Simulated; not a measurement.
# Optical response of a layer of MoSe2 (model structure), part 2 of 3

Aim: how much light one layer of MoSe2 (model structure) absorbs, and at which energies. The cell was made here by substitution or stacking, whether or not such a phase is known.

DFT, PBE, plane-wave PAW, default files, scalar-relativistic, independent-particle optical response without local fields.

So far: The structure; Relaxation.

### 3. Ground state and bands

The self-consistent density comes first; it also tells whether there is a gap, which decides the occupations and the need for a Drude term.

This step: DFT, PBE, plane-wave PAW, default files, scalar-relativistic, ground state.

The cell differs from the one that the last finished run ended in (c 30.419 → 18.340 Å).

Contents of input.yaml:

```yaml
crystal:
  lattice:
    - [3.3198958009, 0.0, 0.0]
    - [1.6599479004, 2.8751141015, 0.0]
    - [0.0, 0.0, 18.34]
  atoms:
    - { symbol: Mo, position: [0.6666666667, 0.6666666667, 0.5000006834] }
    - { symbol: Se, position: [0.0, 0.0, 0.4090021179] }
    - { symbol: Se, position: [0.0, 0.0, 0.5909978821] }
kpoints:
  mp_grid: { grid: [8, 8, 1] }
  band_path:
    path:
      - [0.0, 0.0, 0.0]
      - [0.0, -0.5, 0.0]
      - [0.33333333, -0.33333333, 0.0]
      - [0.0, 0.0, 0.0]
    npoints: 20
scf:
  occupations: { method: fermi_dirac, width: 0.05 }
  n_extra_bands: 7
hamiltonian:
  xc: pbe
  pseudopotentials: { kind: paw }
output:
  forces: true
  stress: true
  populations: true
  write_bands: true
  write_density: true
  write_potential: true
  elf: true
  volumetric_format: npy
```

On the command line:

```sh
> dft run input.yaml --threads 4 --pin off --max-ram 8192MiB --backend cpu --events-out ev --progress --plain --runs-dir out
```

Numbers of over 12 decimals in the logs are rounded to 6 here.

The program printed:

```text
Warning: the atoms were moved onto the symmetric positions of the space group found under crystal.symmetry.tolerance 1.0e-5 (fractional; no operation is sought that the atoms, as they stand in a round, miss by more than twice it, and no atom is moved by as much as it), and the run uses the moved positions. Before a round's move an operation carried an atom to 1.67e-5 Å from where it should land, the largest such dist [...]
[...]
Crystal: 3 atoms, lattice volume = 175.057 Å³
Basis set: ecut = 420 eV, 3457 PW (Γ), exchange–correlation on 48×48×250 points (8 copies of the dense FFT grid, shifted against one another)
Bands: 30, of which v1, the nominal top of the filled ones, is band 23 counted from 1 (22 counted from 0)
Symmetry: 12 space group operations
[...]
k-points: 10 of 64 (time reversal used)
[...]
SCF iter   1: F=—  HF=-15896.219652 eV  |F-HF|=—  |Δ(HF+E_count)|=         —  Δρ=2.87e-3  dr2=5.22e-3  ethr=1.77e-3  ⟨swp⟩=8.5  Hψ=1413  notcnv=0
[...]
SCF iter   7: F=-15896.226446 eV  HF=-15896.226446 eV  |F-HF|=1.91e-8  |Δ(HF+E_count)|=   3.25e-7  Δρ=3.01e-6  dr2=9.64e-9  ethr=2.17e-10  ⟨swp⟩=16.3  Hψ=2467  notcnv=0
SCF 1 converged in 7 iterations: F = -15896.226446 eV  dr2 = 9.64e-9
[...]
NSCF: frozen V_eff on 61 k-points
WARN: The output density's exchange-correlation potential varies sharply where the density is thin. Do not read a vacuum level from v_tot or v_xc, or from such a field of the output density. On a cell that repeats whose density bears no net charge and no dipole along the vacuum's axis use v_es (v_loc + v_h of the components); under efield.dipole_correction with no amplitude use v_es + v_field, which holds any externa [...]
SCF converged after 7 iterations
Free energy (F): -15896.226446 eV
[...]
Internal energy: -15896.226446 eV  (E = F + TS)
E sigma→0 (E₀):  -15896.226446 eV
Entropy (-TS):   -0.000000 eV (-0.000 meV/atom)
Fermi energy:    1.422663 eV
[...]
--- Forces (eV/Å), atoms counted from 1 ---
  atom   1  Mo     0.00000000    -0.00000000     0.00000000
  atom   2  Se    -0.00000000     0.00000000     0.00005676
  atom   3  Se    -0.00000000     0.00000000    -0.00005676
  max |Σ_I F_I| component: 1.62e-17 eV/Å
--- Stress (GPa, compression-positive) ---
        0.000505       0.000000       0.000000
        0.000000       0.000505       0.000000
        0.000000       0.000000      -0.000290
  P = ⅓ Tr σ = 0.0002 GPa (0.002 kbar)
--- Band table (eV; the first three rows and the last of 10) ---
  k-point 0: bands = [... 19 lower, -1.1297, -0.4647, -0.4647, 0.4368, 3.5149, 3.5149, 3.7491, 3.7491, ... 3 higher]
  k-point 1: bands = [... 19 lower, -1.2336, -0.7844, -0.2716, 0.3489, 3.0164, 3.0674, 3.4541, 3.8074, ... 3 higher]
  k-point 2: bands = [... 19 lower, -1.3955, -0.7171, -0.6444, -0.0871, 2.5140, 2.9156, 3.1999, 4.2989, ... 3 higher]
  k-point 9: bands = [... 19 lower, -2.4451, -2.2656, -1.3183, 0.5833, 2.2761, 3.3779, 3.5619, 4.9068, ... 3 higher]
--- Löwdin populations: 3 sites ---
  site symbol       q [e]
     0     Mo     13.7425
     1     Se     16.0434
     2     Se     16.0434
  spilling = 0.003711 (of n_electrons = 46.000000)
```

Elapsed: 2.4 s, on 4 threads of Intel Xeon 6975P-C (Granite Rapids), shared host; peak memory 0.58 GiB; 8.6 s of CPU time.

The column dr2 measures how far the density is from self-consistency, as an energy; F and HF (Harris–Foulkes) agree once it is small.

Numbers from this step:

```
free energy                  : -15896.2264 eV
Fermi energy                 : 1.423 eV
gap by band count            : 1.693 eV
electrons                    : 46
symmetry operations          : 12
gap on the path              : 1.448 eV
least direct gap on the path : 1.448 eV
```

There is a gap, 1.45 eV on the path, so no carriers' term is needed.

The electronic bands at the labelled points (eV, zero at the Fermi level; v1 is the highest filled band, c1 the lowest empty one):

```
  point     v4     v3     v2     v1    c1    c2    c3    c4
      Γ  -2.55  -1.89  -1.89  -0.99  2.09  2.09  2.33  2.33
halfway  -2.82  -2.14  -2.07  -1.51  1.09  1.49  1.78  2.88
      M  -3.48  -2.61  -1.43  -1.41  1.13  1.55  2.78  3.26
halfway  -3.68  -3.00  -2.62  -0.98  1.07  1.82  2.32  3.21
      K  -4.12  -3.64  -2.84  -0.73  0.71  1.85  2.31  3.59
halfway  -3.62  -2.45  -1.74  -1.45  0.89  1.44  1.55  3.09
      Γ  -2.55  -1.89  -1.89  -0.99  2.09  2.09  2.33  2.33
```

Valence density in the ca plane at fractional y = 1.000, with atoms of Se within 0.2 Å of it. It is the smooth field of the valence electrons, not physical close to the nuclei.

Values in e/Å³, 5 rows by 16 columns, each cell a mean:
```
 0  0  0  0  0  0  7  1  0  8  1  0  0  0  0  0
 0  0  0  0  0  0  0  0  0  0  0  0  0  0  0  0
 0  0  0  0  0  0  0  0  0  0  0  0  0  0  0  0
 0  0  0  0  0  0  1  0  0  1  0  0  0  0  0  0
 0  0  0  0  0  0 14  1  1 14  1  0  0  0  0  0
```
Atoms in or near the plane, at fractional coordinates: Se at (0.41, 0.00), Se at (0.59, 0.00).

ELF in the ca plane at fractional y = 1.000, with atoms of Se within 0.2 Å of it. It is the smooth field of the valence electrons, not physical close to the nuclei.

Ten even steps from '0' (0.00) to '9' (0.89), each cell a mean:
```
00000000000026899636732575489974100000000000
00000000000013689888622478899852000000000000
00000000000000246666322246665310000000000000
00000000000000001222123112210000000000000000
00000000000000013443223124432100000000000000
00000000000002478887522368887531000000000000
00000000000025899867732577799963100000000000
00000000000036999525632573289984100000000000
```
Atoms in or near the plane, at fractional coordinates: Se at (0.41, 0.00), Se at (0.59, 0.00).

### 4. Spectrum

The spectrum is a sum over vertical transitions between filled and empty bands at the fixed density, so many empty bands are needed.

This step: DFT, PBE, plane-wave PAW, default files, scalar-relativistic, independent-particle optical response without local fields.

input.yaml, the sections that differ from step 3:

```yaml
kpoints:
  mp_grid: { grid: [8, 8, 1] }
scf:
  occupations: { method: fixed }
output:
  optics:
    e_range: [0, 15]
    de: 0.05
    sigma: 0.2
    nscf_kmesh: { grid: [21, 21, 1] }
    bands: { spectra_wanted_up_to: 15 }
# crystal, hamiltonian: as in step 3
```

The program printed:

```text
[...]
Crystal: 3 atoms, lattice volume = 175.057 Å³
Basis set: ecut = 420 eV, 3457 PW (Γ)
Bands: 28, of which v1, the nominal top of the filled ones, is band 23 counted from 1 (22 counted from 0)
Symmetry: 12 space group operations
[...]
k-points: 10 of 64 (time reversal used)
[...]
SCF iter   1: F=—  HF=-15896.219689 eV  |F-HF|=—  |Δ(HF+E_count)|=         —  Δρ=2.88e-3  dr2=5.01e-3  ethr=1.77e-3  ⟨swp⟩=5.1  Hψ=1059  notcnv=0  defer=22
[...]
SCF iter  10: F=-15896.226465 eV  HF=-15896.226465 eV  |F-HF|=3.64e-12  |Δ(HF+E_count)|=  1.64e-11  Δρ=2.45e-8  dr2=1.82e-12  ethr=1.00e-12  ⟨swp⟩=11.7  Hψ=1104  notcnv=0
SCF 1 converged in 10 iterations: F = -15896.226465 eV  dr2 = 1.82e-12
[...]
output.optics: what the bands over the 64 summed would add to eps1, eps2 and the energy-loss function is held between a lower and an upper bound (8 Lanczos steps). eps1, eps2 and their loss function (loss_summed_bands) are given on every row as the summed bands alone make them. Along an axis, on a row where the two bounds hold the loss function to about 1 % of the greater of itself and 0.5 % of |1/eps|, its cell (loss_completed) is given, with the completed eps1 and eps2 that it is formed of (a cell that is left empty reads nan in the table and null in the record). The two bounds hold it so along every axis on all 301 rows up to 15.000 eV. [rest of the remark cut]
SCF converged after 10 iterations
Free energy (F): -15896.226465 eV
[...]
Internal energy: -15896.226465 eV  (E = F + TS)
E sigma→0 (E₀):  -15896.226465 eV
Fermi energy:    0.583393 eV
[...]
--- Band table (eV; the first three rows and the last of 10) ---
  k-point 0: bands = [... 19 lower, -1.1296, -0.4645, -0.4645, 0.4369, 3.5151, 3.5151, 3.7493, 3.7493, ... 1 higher]
  k-point 1: bands = [... 19 lower, -1.2335, -0.7842, -0.2715, 0.3490, 3.0165, 3.0675, 3.4542, 3.8076, ... 1 higher]
  k-point 2: bands = [... 19 lower, -1.3953, -0.7170, -0.6443, -0.0869, 2.5142, 2.9157, 3.2001, 4.2990, ... 1 higher]
  k-point 9: bands = [... 19 lower, -2.4449, -2.2654, -1.3181, 0.5834, 2.2762, 3.3780, 3.5620, 4.9070, ... 1 higher]
```

Elapsed: 20 s, on 4 threads; peak memory 1.3 GiB; 75 s of CPU time.

Numbers from this step:

- static polarisability along x: 8.491 Å
- onset (0.5 % absorbance, or the direct gap if higher): 1.448 eV
- strongest absorbance peak: 3.135 eV
- peak absorbance: 20.30 %
- least direct gap on the mesh: 1.448 eV
- bands summed: 64
- spectra valid up to: 21.21 eV
- program's estimate of the k-sum error in Im epsilon: 0.68 %
- electrons in the f-sum: 22.12

The absorbance of the free sheet, E ∥ x or y has structure finer than the step of the table below, so its rows give means over 0.5 eV, whole bins alone (the curve runs from 0 to 15 eV). Peaks (eV: height): 2.45: 19.9, 3.15: 20.3, 3.95: 19.1, 5.75: 16.9, 9.80: 17.0.

Absorbance of the free sheet, E ∥ x or y against photon energy; means over each step:

photon energy (eV), absorbance of the free sheet, E ∥ x or y (%) and a bar:
```
      0.5        0.0 
      1.0        0.0 
      1.5        2.7 #####
      2.0        7.6 #############
      2.5       17.2 #############################
      3.0       17.9 ##############################
      3.5       16.6 ############################
      4.0       17.7 ##############################
      4.5       15.2 ##########################
      5.0       14.1 ########################
      5.5       15.5 ##########################
      6.0       13.3 ######################
      6.5        7.3 ############
      7.0        7.2 ############
      7.5        4.9 ########
      8.0        7.3 ############
      8.5        7.0 ############
      9.0        9.0 ###############
      9.5       14.7 #########################
     10.0       15.7 ##########################
     10.5       14.0 #######################
     11.0       13.6 #######################
     11.5       11.9 ####################
     12.0        9.7 ################
     12.5       10.7 ##################
     13.0        8.2 ##############
     13.5        7.8 #############
     14.0        8.0 #############
     14.5        7.4 ############
```

The Im polarisability per area, E ∥ x or y has structure finer than the step of the table below, so its rows give means over 0.5 eV, whole bins alone (the curve runs from 0 to 15 eV). Peaks (eV: height): 2.40: 16.5, 3.10: 13.1, 9.80: 3.33.

Im polarisability per area, E ∥ x or y against photon energy; means over each step:

photon energy (eV), Im polarisability per area, E ∥ x or y (Å) and a bar:
```
      0.5        0.0 
      1.0        0.1 
      1.5        2.8 ######
      2.0        6.5 ##############
      2.5       13.4 ##############################
      3.0       11.6 ##########################
      3.5        9.1 ####################
      4.0        8.6 ###################
      4.5        6.3 ##############
      5.0        5.2 ############
      5.5        5.3 ############
      6.0        4.1 #########
      6.5        1.9 ####
      7.0        1.7 ####
      7.5        1.1 ##
      8.0        1.5 ###
      8.5        1.4 ###
      9.0        1.7 ####
      9.5        2.9 ######
     10.0        3.0 #######
     10.5        2.5 #####
     11.0        2.3 #####
     11.5        1.9 ####
     12.0        1.4 ###
     12.5        1.5 ###
     13.0        1.1 ##
     13.5        1.0 ##
     14.0        1.0 ##
     14.5        0.9 ##
```

Table of Re polarisability per area, E ∥ x or y by photon energy:

```
photon energy (eV)  Re polarisability per area, E ∥ x or y (Å)
               0.0                                        8.49
               0.5                                        8.78
               1.0                                        9.98
               1.5                                        12.9
               2.0                                        13.9
               2.5                                        4.67
               3.0                                        5.26
               3.5                                      -0.486
               4.0                                       -1.19
               4.5                                       -1.11
               5.0                                       -1.72
               5.5                                       -1.26
               6.0                                       -3.69
               6.5                                       -2.34
               7.0                                       -1.62
               7.5                                      -0.876
               8.0                                      -0.502
               8.5                                      0.0223
               9.0                                       0.451
               9.5                                       0.503
              10.0                                      -0.972
              10.5                                       -1.01
              11.0                                       -1.19
              11.5                                       -1.65
              12.0                                       -1.22
              12.5                                       -1.23
              13.0                                       -1.46
              13.5                                       -1.10
              14.0                                       -1.14
              14.5                                       -1.04
              15.0                                       -1.20
```

(Continued in part 3 of 3.)

[Logs are printed without paths, hosts, clocks, repeated set-up lines and the standing remarks that a program may print on its own settings, such as how far it seeks lower states.]

[Hosts, paths, dates, database ids (printed as entryN), source tags and the programs' standing remarks are cut or masked in the printed files.]
